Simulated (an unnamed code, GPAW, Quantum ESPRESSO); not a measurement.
# Simulated XPS, UPS and emission spectra of NbP, part 5 of 9

Aim: the valence spectrum of NbP from He I to hard X-rays, and which orbitals make each feature.

unnamed code, Quantum ESPRESSO 7.5 and GPAW 26.7.0; DFT, PBE, plane-wave PAW, default files, scalar-relativistic (the session's first sound run).

So far. Step 3 (With spin–orbit coupling): Of the bands kept, 3 cross the Fermi level on this path (spinor bands, one electron each). Step 6 (The same cell in Quantum ESPRESSO): The run ends at a pressure of -1.36 GPa, with forces up to 0.012 eV/Å.

**8. Projected DOS and spectra**

Level of this step: DFT, PBE, plane waves, ultrasoft GBRV pseudopotentials, scalar-relativistic (Quantum ESPRESSO).

projwfc.x splits the states by atom and shell, which the spectra need, since each shell has its own cross section.

projwfc.in

```
&projwfc
  prefix = 'pes'
  outdir = './tmp'
  filpdos = 'pes'
  ngauss = 0
  degauss = 0.00735
  DeltaE = 0.05
  Emin = -15.07
  Emax = 26.93
/
```

Command:

```bash
$ OMP_NUM_THREADS=1 mpirun -n 4 projwfc.x -nk 4 -in projwfc.in > projwfc.out
```

The log of the run:

```text
[banner, memory and clock lines left out]
Program PROJWFC v.7.5 starts

          URL

     ./tmp/pes.save/

     IMPORTANT: XC functional enforced from input :
     Exchange-correlation= PBE
                           (   1   4   3   4   0   0   0)
     Any further DFT definition will be discarded
     Please, verify this is what you really want

     G-vector sticks info

     Check: negative core charge=   -0.000001

     Gaussian broadening (read from input): ngauss,degauss=   0    0.007350

     Calling projwave ....

  Problem Sizes
  natomwfc =           34
  nbnd     =           30
  nkstot   =          349
  npwx     =         1881
  nkb      =           72

     Atomic states used for projection
     (read from pseudopotential files):

     state #   1: atom   1 (Nb ), wfc  1 (l=0 m= 1)
     state #   2: atom   1 (Nb ), wfc  2 (l=1 m= 1)
     state #   3: atom   1 (Nb ), wfc  2 (l=1 m= 2)
     state #   4: atom   1 (Nb ), wfc  2 (l=1 m= 3)
     state #   5: atom   1 (Nb ), wfc  3 (l=2 m= 1)
     state #   6: atom   1 (Nb ), wfc  3 (l=2 m= 2)
     state #   7: atom   1 (Nb ), wfc  3 (l=2 m= 3)
     state #   8: atom   1 (Nb ), wfc  3 (l=2 m= 4)
     state #   9: atom   1 (Nb ), wfc  3 (l=2 m= 5)
     state #  10: atom   1 (Nb ), wfc  4 (l=0 m= 1)
     state #  11: atom   1 (Nb ), wfc  5 (l=1 m= 1)
     state #  12: atom   1 (Nb ), wfc  5 (l=1 m= 2)
     state #  13: atom   1 (Nb ), wfc  5 (l=1 m= 3)
     state #  14: atom   2 (Nb ), wfc  1 (l=0 m= 1)
     state #  15: atom   2 (Nb ), wfc  2 (l=1 m= 1)
     state #  16: atom   2 (Nb ), wfc  2 (l=1 m= 2)
     state #  17: atom   2 (Nb ), wfc  2 (l=1 m= 3)
     state #  18: atom   2 (Nb ), wfc  3 (l=2 m= 1)
     state #  19: atom   2 (Nb ), wfc  3 (l=2 m= 2)
     state #  20: atom   2 (Nb ), wfc  3 (l=2 m= 3)
     state #  21: atom   2 (Nb ), wfc  3 (l=2 m= 4)
     state #  22: atom   2 (Nb ), wfc  3 (l=2 m= 5)
     state #  23: atom   2 (Nb ), wfc  4 (l=0 m= 1)
     state #  24: atom   2 (Nb ), wfc  5 (l=1 m= 1)
     state #  25: atom   2 (Nb ), wfc  5 (l=1 m= 2)
     state #  26: atom   2 (Nb ), wfc  5 (l=1 m= 3)
     state #  27: atom   3 (P  ), wfc  1 (l=0 m= 1)
     state #  28: atom   3 (P  ), wfc  2 (l=1 m= 1)
     state #  29: atom   3 (P  ), wfc  2 (l=1 m= 2)
     state #  30: atom   3 (P  ), wfc  2 (l=1 m= 3)
     state #  31: atom   4 (P  ), wfc  1 (l=0 m= 1)
     state #  32: atom   4 (P  ), wfc  2 (l=1 m= 1)
     state #  33: atom   4 (P  ), wfc  2 (l=1 m= 2)
     state #  34: atom   4 (P  ), wfc  2 (l=1 m= 3)

 k =   0.0000000000  0.0000000000  0.0000000000
==== e(   1) =   -40.02367 eV ====
     psi = 0.478*[#   1]+0.478*[#  14]+0.020*[#  10]+0.020*[#  23]+0.002*[#  27]
          +0.002*[#  31]
    |psi|^2 = 1.000
==== e(   2) =   -39.98689 eV ====
     psi = 0.469*[#   1]+0.469*[#  14]+0.017*[#  28]+0.017*[#  32]+0.007*[#   5]
          +0.007*[#  18]+0.006*[#  10]+0.006*[#  23]
    |psi|^2 = 1.000
==== e(   3) =   -16.28848 eV ====
     psi = 0.476*[#   2]+0.476*[#  15]+0.017*[#  11]+0.017*[#  24]+0.004*[#  27]
          +0.004*[#  31]+0.003*[#  28]+0.003*[#  32]
    |psi|^2 = 1.000
==== e(   4) =   -16.09296 eV ====
     psi = 0.482*[#   3]+0.482*[#  17]+0.010*[#  12]+0.010*[#  26]+0.005*[#  29]
          +0.005*[#  34]+0.002*[#   4]+0.002*[#  16]
    |psi|^2 = 1.000
==== e(   5) =   -16.09296 eV ====
     psi = 0.482*[#   3]+0.482*[#  17]+0.010*[#  12]+0.010*[#  26]+0.005*[#  29]
          +0.005*[#  34]+0.002*[#   4]+0.002*[#  16]
    |psi|^2 = 1.000
==== e(   6) =   -15.95060 eV ====
     psi = 0.483*[#   4]+0.483*[#  16]+0.010*[#  13]+0.010*[#  25]+0.005*[#  30]
          +0.005*[#  33]+0.002*[#   3]+0.002*[#  17]
    |psi|^2 = 1.000
==== e(   7) =   -15.95060 eV ====
     psi = 0.483*[#   4]+0.483*[#  16]+0.010*[#  13]+0.010*[#  25]+0.005*[#  30]
          +0.005*[#  33]+0.002*[#   3]+0.002*[#  17]
    |psi|^2 = 1.000
==== e(   8) =   -15.90889 eV ====
     psi = 0.491*[#   2]+0.491*[#  15]+0.007*[#  11]+0.007*[#  24]+0.002*[#  28]
          +0.002*[#  32]
    |psi|^2 = 1.000
==== e(   9) =     2.21821 eV ====
     psi = 0.273*[#  10]+0.273*[#  23]+0.203*[#  27]+0.203*[#  31]+0.019*[#   1]
          +0.019*[#  14]+0.004*[#   8]+0.004*[#  21]+0.001*[#   5]+0.001*[#  18]

    |psi|^2 = 0.999
==== e(  10) =     4.61163 eV ====
     psi = 0.262*[#  27]+0.262*[#  31]+0.121*[#  11]+0.121*[#  24]+0.070*[#   5]
          +0.070*[#  18]+0.022*[#  10]+0.022*[#  23]+0.012*[#   2]+0.012*[#  15]
          +0.006*[#  28]+0.006*[#  32]+0.004*[#   8]+0.004*[#  21]+0.003*[#   1]
          +0.003*[#  14]
    |psi|^2 = 0.999
==== e(  11) =     8.77591 eV ====
     psi = 0.268*[#  28]+0.268*[#  32]+0.079*[#   5]+0.079*[#  18]+0.056*[#  11]
          +0.056*[#  24]+0.037*[#  10]+0.037*[#  23]+0.034*[#   8]+0.034*[#  21]
          +0.010*[#   1]+0.010*[#  14]+0.008*[#  27]+0.008*[#  31]+0.007*[#   2]
          +0.007*[#  15]
    |psi|^2 = 0.998
==== e(  12) =    11.91351 eV ====
     psi = 0.276*[#   8]+0.276*[#  21]+0.109*[#   5]+0.109*[#  18]+0.100*[#  28]
          +0.100*[#  32]+0.004*[#  11]+0.004*[#  24]+0.002*[#  10]+0.002*[#  23]

    |psi|^2 = 0.983
==== e(  13) =    12.69817 eV ====
     psi = 0.207*[#   6]+0.207*[#  20]+0.200*[#  30]+0.200*[#  33]+0.059*[#  29]
          +0.059*[#  34]+0.018*[#   7]+0.018*[#  19]+0.013*[#  13]+0.013*[#  25]
          +0.002*[#   4]+0.002*[#  16]
    |psi|^2 = 0.997
==== e(  14) =    12.69817 eV ====
     psi = 0.207*[#   6]+0.207*[#  20]+0.200*[#  30]+0.200*[#  33]+0.059*[#  29]
          +0.059*[#  34]+0.018*[#   7]+0.018*[#  19]+0.013*[#  13]+0.013*[#  25]
          +0.002*[#   4]+0.002*[#  16]
    |psi|^2 = 0.997
==== e(  15) =    12.80632 eV ====
     psi = 0.428*[#   8]+0.428*[#  21]+0.043*[#  11]+0.043*[#  24]+0.006*[#  28]
          +0.006*[#  32]+0.004*[#  10]+0.004*[#  23]+0.003*[#   2]+0.003*[#  15]
          +0.003*[#   5]+0.003*[#  18]
    |psi|^2 = 0.976
==== e(  16) =    13.22373 eV ====
     psi = 0.268*[#   5]+0.268*[#  18]+0.175*[#   8]+0.175*[#  21]+0.034*[#  28]
          +0.034*[#  32]+0.013*[#  10]+0.013*[#  23]+0.003*[#  11]+0.003*[#  24]
          +0.002*[#  27]+0.002*[#  31]
    |psi|^2 = 0.993
[...]
+0.070*[#  33]+0.027*[#   6]+0.027*[#  20]+0.017*[#  12]+0.017*[#  26]
          +0.002*[#   3]+0.002*[#  17]
[...]
+0.070*[#  33]+0.027*[#   6]+0.027*[#  20]+0.017*[#  12]+0.017*[#  26]
          +0.002*[#   3]+0.002*[#  17]
[...]
psi = 0.487*[#   9]+0.487*[#  22]
[...]
psi = 0.492*[#   9]+0.492*[#  22]
[...]
+0.068*[#  23]+0.022*[#  11]+0.022*[#  24]+0.004*[#  27]+0.004*[#  31]
          +0.001*[#   1]+0.001*[#  14]
[...]
+0.002*[#   8]+0.002*[#  21]
[...]
+0.005*[#   8]+0.005*[#  21]+0.001*[#   2]+0.001*[#  15]
[...]
+0.002*[#  10]+0.002*[#  23]+0.002*[#   2]+0.002*[#  15]
[...]
+0.001*[#  10]+0.001*[#  23]
[...]
k =   0.1158567239  0.1158567239  0.0000000000
[...]
+0.001*[#  27]+0.001*[#  31]
[...]
+0.001*[#  25]+0.001*[#  26]
[...]
+0.001*[#  10]+0.001*[#  23]
[...]
+0.001*[#  30]+0.001*[#  33]
[...]
+0.001*[#  10]+0.001*[#  23]
[...]
+0.005*[#  33]+0.002*[#   3]+0.002*[#  17]
[...]
+0.004*[#   8]+0.004*[#  21]+0.001*[#  30]+0.001*[#  33]
[...]
+0.001*[#  13]+0.001*[#  25]+0.001*[#  12]+0.001*[#  26]
[...]
+0.002*[#   7]+0.002*[#  19]+0.002*[#  12]+0.002*[#  26]
[...]
+0.002*[#   4]+0.002*[#  16]
[...]
+0.001*[#  16]
[...]
+0.003*[#  22]+0.003*[#  25]+0.002*[#  30]+0.002*[#  33]
[...]
+0.005*[#  11]+0.005*[#  24]+0.003*[#  27]+0.003*[#  31]
[...]
+0.006*[#  11]+0.006*[#  24]+0.001*[#  10]+0.001*[#  23]
[...]
+0.001*[#  22]
[...]
+0.001*[#  15]
[...]
k =   0.2317134479  0.2317134479  0.0000000000
[...]
+0.003*[#  25]+0.003*[#  26]+0.002*[#  29]+0.002*[#  34]
[...]
+0.002*[#  13]+0.002*[#  25]+0.001*[#  27]+0.001*[#  31]
[...]
+0.003*[#  28]+0.003*[#  32]+0.001*[#  30]+0.001*[#  33]
[...]
+0.001*[#  32]
[...]
+0.001*[#  19]+0.001*[#  22]+0.001*[#   4]+0.001*[#  16]
[...]
+0.002*[#  14]
[...]
+0.003*[#  25]+0.002*[#   3]+0.002*[#  17]
[...]
+0.001*[#  24]
[...]
+0.002*[#  10]+0.002*[#  23]+0.001*[#  12]+0.001*[#  26]
[...]
+0.003*[#  19]+0.001*[#  29]+0.001*[#  34]
[...]
+0.002*[#  20]
[...]
+0.006*[#  30]+0.006*[#  33]+0.003*[#  11]+0.003*[#  24]
[...]
+0.007*[#  31]+0.002*[#  28]+0.002*[#  32]
[...]
+0.005*[#   9]+0.005*[#  22]+0.003*[#  12]+0.003*[#  26]
[...]
+0.005*[#  28]+0.005*[#  32]+0.002*[#   7]+0.002*[#  19]
[...]
+0.001*[#   8]+0.001*[#  17]+0.001*[#  21]
[...]
k =   0.3475701718  0.3475701718  0.0000000000
[...]
+0.001*[#  21]
[...]
+0.001*[#  32]+0.001*[#  13]+0.001*[#  25]
[...]
+0.009*[#  17]+0.006*[#  11]+0.006*[#  24]
[...]
+0.002*[#  14]
[...]
+0.001*[#  17]+0.001*[#  12]+0.001*[#  26]
[...]
+0.005*[#  25]
[...]
+0.002*[#  25]
[...]
+0.001*[#  34]
[...]
k =   0.4634268958  0.4634268958  0.0000000000
[...]
k =   0.5792836197  0.5792836197  0.0000000000
[...]
k =   0.6951403436  0.6951403436  0.0000000000
[...]
k =   0.8109970676  0.8109970676  0.0000000000
[...]
psi = 0.479*[#   1]+0.479*[#  14]+0.017*[#  10]+0.017*[#  23]
[...]
k =  -0.9268537915 -0.9268537915  0.0000000000
[...]
+0.003*[#  27]+0.003*[#  31]
[...]
+0.003*[#  27]+0.003*[#  31]
[...]
+0.002*[#  13]+0.002*[#  25]+0.001*[#   9]+0.001*[#  22]
[...]
+0.002*[#  13]+0.002*[#  25]+0.001*[#   9]+0.001*[#  22]
[...]
[... cut ...]
  25]+0.005*[#  28]+0.005*[#  32]
          +0.004*[#  10]+0.004*[#  23]
[...]
+0.002*[#  11]+0.002*[#  24]+0.001*[#  28]+0.001*[#  32]
[...]
+0.004*[#   1]+0.004*[#  14]+0.001*[#   2]+0.001*[#  15]
[...]
+0.001*[#  13]+0.001*[#  22]+0.001*[#  25]
[...]
+0.001*[#  22]+0.001*[#   2]+0.001*[#  15]
[...]
+0.001*[#   2]+0.001*[#  15]
[...]
+0.002*[#  13]+0.002*[#  25]+0.002*[#   2]+0.002*[#  15]
[...]
+0.004*[#  10]+0.004*[#  23]+0.001*[#  28]+0.001*[#  32]
[...]
+0.001*[#  10]+0.001*[#  23]
[...]
+0.003*[#   7]+0.003*[#  19]+0.003*[#  13]+0.003*[#  25]
[...]
+0.003*[#  18]+0.002*[#   9]+0.002*[#  22]
[...]
+0.003*[#  21]+0.001*[#   2]+0.001*[#  15]
[...]
k =   0.0000000000  1.3902806873  0.0000000000
[...]
+0.003*[#  34]+0.001*[#   8]+0.001*[#  21]
[...]
+0.002*[#  28]+0.002*[#  29]+0.002*[#  32]+0.002*[#  34]
[...]
+0.002*[#  32]
[...]
+0.001*[#  34]
[...]
+0.002*[#  24]+0.001*[#   5]+0.001*[#  18]
[...]
+0.002*[#  33]
[...]
+0.008*[#  25]+0.002*[#  30]+0.002*[#  33]
[...]
+0.003*[#  33]+0.002*[#  12]+0.002*[#  26]
[...]
+0.002*[#  34]
[...]
+0.004*[#   1]+0.004*[#  14]
[...]
+0.002*[#  19]
[...]
==== e(  14) =    12.06141 eV ====
     psi = 0.183*[#   8]+0.183*[#  21]+0.144*[#  28]+0.144*[#  32]+0.081*[#  29]
[...]
+0.002*[#  15]
    |psi|^2 = 0.992
==== e(  15) =    12.29565 eV ====
     psi = 0.223*[#  30]+0.223*[#  33]+0.117*[#   6]+0.117*[#  20]+0.097*[#   9]
[...]
+0.002*[#  29]+0.002*[#  34]
    |psi|^2 = 0.998
==== e(  16) =    12.92051 eV ====
     psi = 0.235*[#  29]+0.235*[#  34]+0.197*[#   9]+0.197*[#  22]+0.038*[#   6]
[...]
+0.001*[#  17]
    |psi|^2 = 0.996
==== e(  17) =    13.43006 eV ====
     psi = 0.180*[#   8]+0.180*[#  21]+0.121*[#   5]+0.121*[#  18]+0.050*[#   7]
[...]
+0.001*[#  31]
    |psi|^2 = 0.983
==== e(  18) =    14.87229 eV ====
     psi = 0.314*[#   9]+0.314*[#  22]+0.098*[#   7]+0.098*[#  19]+0.065*[#   6]
          +0.065*[#  20]+0.006*[#  30]+0.006*[#  33]+0.002*[#  13]+0.002*[#  25]

    |psi|^2 = 0.971
==== e(  19) =    15.39389 eV ====
     psi = 0.193*[#   8]+0.193*[#  21]+0.094*[#  29]+0.094*[#  34]+0.078*[#   5]
          +0.078*[#  18]+0.047*[#  30]+0.047*[#  33]+0.036*[#   7]+0.036*[#  19]
          +0.012*[#  27]+0.012*[#  31]+0.010*[#  28]+0.010*[#  32]+0.009*[#   6]
          +0.009*[#  20]+0.008*[#  10]+0.008*[#  23]+0.003*[#  12]+0.003*[#  26]

    |psi|^2 = 0.981
==== e(  20) =    16.05821 eV ====
     psi = 0.194*[#   7]+0.194*[#  19]+0.101*[#   6]+0.101*[#  20]+0.079*[#   8]
          +0.079*[#  21]+0.046*[#  28]+0.046*[#  32]+0.024*[#   5]+0.024*[#  18]
          +0.020*[#  27]+0.020*[#  31]+0.008*[#  10]+0.008*[#  23]+0.005*[#  30]
          +0.005*[#  33]+0.002*[#  29]+0.002*[#  34]+0.002*[#  11]+0.002*[#  24]
          +0.001*[#  12]+0.001*[#  26]
    |psi|^2 = 0.969
==== e(  21) =    17.00938 eV ====
     psi = 0.286*[#   7]+0.286*[#  19]+0.191*[#   6]+0.191*[#  20]+0.011*[#   9]
          +0.011*[#  22]+0.004*[#  13]+0.004*[#  25]+0.001*[#  30]+0.001*[#  33]

    |psi|^2 = 0.987
==== e(  22) =
```

Numbers from this step:

| Quantity | Value |
| --- | --- |
| share of occupied states in no projected shell | 0.006 of the occupied states in the window |
| DOS at the Fermi level | 0.4722 states/eV/cell |

The DOS has structure finer than the step of the table below, so its rows give means over 1 eV, whole bins alone (the curve runs from -14.4 to 7.02 eV). Peaks (eV: height): total -10.2: 5.02, -2.8: 4.83, 2.9: 4.74, 3.9: 4.28; Nb 4d -0.7: 3.31, 1.5: 2.26, 2.9: 3.3, 3.8: 2.39; P 3p -5.3: 2.18, -2.8: 2.4, 4.7: 1.11, 5.2: 0.696; P 3s -10.2: 3.01, 3.8: 0.611; Nb 5p -10.5: 0.966, -5.3: 0.268, -2.8: 0.269, -0.7: 0.391.

DOS against E, zero at the Fermi level; means over each step; values in states/eV/cell:

| E (eV) | total | Nb 4d | P 3p | P 3s | Nb 5p | Nb 5s |
| --- | --- | --- | --- | --- | --- | --- |
| -13 | 0.0328 | 3.8e-4 | 2.0e-4 | 0.0129 | 0.00334 | 0.0160 |
| -12 | 0.468 | 0.0141 | 0.00750 | 0.181 | 0.134 | 0.131 |
| -11 | 1.47 | 0.157 | 0.0221 | 0.675 | 0.481 | 0.137 |
| -10 | 2.03 | 0.489 | 0.0149 | 1.16 | 0.322 | 0.0352 |
| -9 | 0 | 0 | 0 | 0 | 0 | 0 |
| -8 | 0 | 0 | 0 | 0 | 0 | 0 |
| -7 | 1.4e-5 | 0 | 7.4e-6 | 0 | 1.1e-6 | 2.3e-6 |
| -6 | 1.00 | 0.281 | 0.527 | 0.0183 | 0.0684 | 0.106 |
| -5 | 2.49 | 0.890 | 1.27 | 0.0473 | 0.151 | 0.127 |
| -4 | 2.51 | 0.905 | 1.30 | 0.0636 | 0.161 | 0.0716 |
| -3 | 3.63 | 1.56 | 1.77 | 0.0351 | 0.194 | 0.0516 |
| -2 | 2.49 | 1.33 | 0.984 | 0.0105 | 0.119 | 0.0199 |
| -1 | 3.12 | 2.40 | 0.351 | 0.0112 | 0.264 | 0.0561 |
| 0 | 1.33 | 1.06 | 0.149 | 0.00598 | 0.0796 | 0.0116 |
| 1 | 2.05 | 1.73 | 0.188 | 0.0151 | 0.0558 | 0.00944 |
| 2 | 2.53 | 1.95 | 0.328 | 0.0754 | 0.0762 | 0.0319 |
| 3 | 3.91 | 2.71 | 0.644 | 0.221 | 0.127 | 0.100 |
| 4 | 3.52 | 1.88 | 0.800 | 0.406 | 0.147 | 0.148 |
| 5 | 2.02 | 0.910 | 0.714 | 0.0791 | 0.0996 | 0.131 |
| 6 | 1.68 | 0.551 | 0.542 | 0.0426 | 0.113 | 0.279 |

Maxima picked by a test of local sharpness, so broad peaks and shoulders can be missing; peaks within 0.45 eV of a curve's cut are left out. Valence peaks, by row:

| photon energy (eV) | binding energy (eV) | height (% of the maximum within 13 eV) | main shell | its share (%) |
| --- | --- | --- | --- | --- |
| 21.2 | 10.25 | 21.97 | Nb 4d | 95.86 |
| 21.2 | 5.202 | 40.78 | Nb 4d | 91.06 |
| 21.2 | 2.502 | 70.55 | Nb 4d | 93.61 |
| 21.2 | 0.7017 | 100 | Nb 4d | 98.9 |
| 40.8 | 10.3 | 30.39 | Nb 4d | 68.3 |
| 40.8 | 5.202 | 45.21 | Nb 4d | 81.06 |
| 40.8 | 2.552 | 75.5 | Nb 4d | 86.04 |
| 40.8 | 0.7017 | 100 | Nb 4d | 97.59 |
| 60 | 10.3 | 55.7 | P 3s | 73.77 |
| 60 | 5.202 | 69.77 | P 3p | 64.22 |
| 60 | 2.702 | 100 | P 3p | 59.25 |
| 60 | 0.7017 | 73.52 | Nb 4d | 82.57 |
| 1487 | 10.3 | 74.34 | P 3s | 69.3 |
| 1487 | 5.202 | 51.99 | Nb 4d | 68.14 |
| 1487 | 2.602 | 81.02 | Nb 4d | 77.12 |
| 1487 | 0.7017 | 100 | Nb 4d | 94.36 |
| 5950 | 10.3 | 100 | P 3s | 84.32 |
| 5950 | 5.202 | 32.62 | Nb 4d | 52.96 |
| 5950 | 2.652 | 43.07 | Nb 4d | 70.26 |
| 5950 | 0.7517 | 52.85 | Nb 4d | 86.96 |

Spectra as before, but with a recipe of its own (widths, and in some runs the light), which changes peak heights and what is resolved: Gaussian 0.35 eV, Lorentzian 0.1 eV plus 0.03 times the binding energy, unpolarised light, analyser at 45°, Fermi edge at 300 K; some photon energies differ too.

(Continued in part 6 of 9.)

[Logs are printed without paths, hosts, clocks, repeated set-up lines and the standing remarks that a program may print on its own settings, such as how far it seeks lower states.]

[Hosts, paths, dates, database ids (printed as entryN), source tags and the programs' standing remarks are cut or masked in the printed files.]

[Maps of the electrostatic potential energy from the unnamed code leave out the sawtooth potential of an applied field or a dipole correction, so their vacuum need not be flat; work functions include it.]

[Peak lists hold at most the 14 tallest peaks of each spectrum; further lines can be left out.]
